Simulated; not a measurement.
All by the program, PBE, independent particles, with spin-orbit coupling, without spin polarisation; meshes and broadenings differ.

Question: Order these by Drude plasma energy along the first axis, lowest first.
A. In (I4/mmm), 26.1 Å³ an atom
B. InPd (Pm-3m), 17.5 Å³ an atom
C. Al2Au (Fm-3m), 18.0 Å³ an atom
D. HfC (Fm-3m), 12.6 Å³ an atom

Answer: D (3.30 eV), C (6.97 eV), B (7.65 eV), A (10.18 eV).

For reference: InPd, a metal, with a Drude term, main peak of the conductivity above 1 eV at 5.81 eV; In, a metal, with a Drude term, main peak of the conductivity above 1 eV at 1.50 eV; Al2Au, a metal, with a Drude term, main peak of the conductivity above 1 eV at 3.23 eV; HfC, a metal, with a Drude term, main peak of the conductivity above 1 eV at 7.29 eV.

Measured cost of this study's runs, whether or not they are used above (cutoff 420 eV), on shared hosts:

| run | level | formula | atoms | k-mesh | dense mesh | hardware | wall time |
| --- | --- | --- | --- | --- | --- | --- | --- |
| SCF and bands | PBE | InPd | 2 | 7×7×7 | – | 4 threads of Arm Neoverse V1 | 0.78 s |
| SCF and optical response | PBE, spin-orbit | InPd | 2 | 9×9×9 | 10×10×10 | 4 threads of Arm Neoverse V1 | 66 s |
| SCF and bands | PBE | In | 1 | 10×10×10 | – | 4 threads of Arm Neoverse V1 | 0.99 s |
| SCF and optical response | PBE, spin-orbit | In | 1 | 13×13×13 | 16×16×16 | 4 threads of Arm Neoverse V1 | 3.8 min |
| SCF and bands | PBE | Al2Au | 3 | 7×7×7 | – | 4 threads of Intel Xeon Platinum 8488C (Sapphire Rapids) | 0.6 s |
| SCF and optical response | PBE, spin-orbit | Al2Au | 3 | 9×9×9 | 10×10×10 | 4 threads of Intel Xeon Platinum 8488C (Sapphire Rapids) | 44 s |
| SCF and bands | PBE | HfC | 2 | 8×8×8 | – | 4 threads of Intel Xeon Platinum 8488C (Sapphire Rapids) | 1.9 s |
| SCF and optical response | PBE, spin-orbit | HfC | 2 | 11×11×11 | 14×14×14 | 4 threads of Intel Xeon Platinum 8488C (Sapphire Rapids) | 96 s |
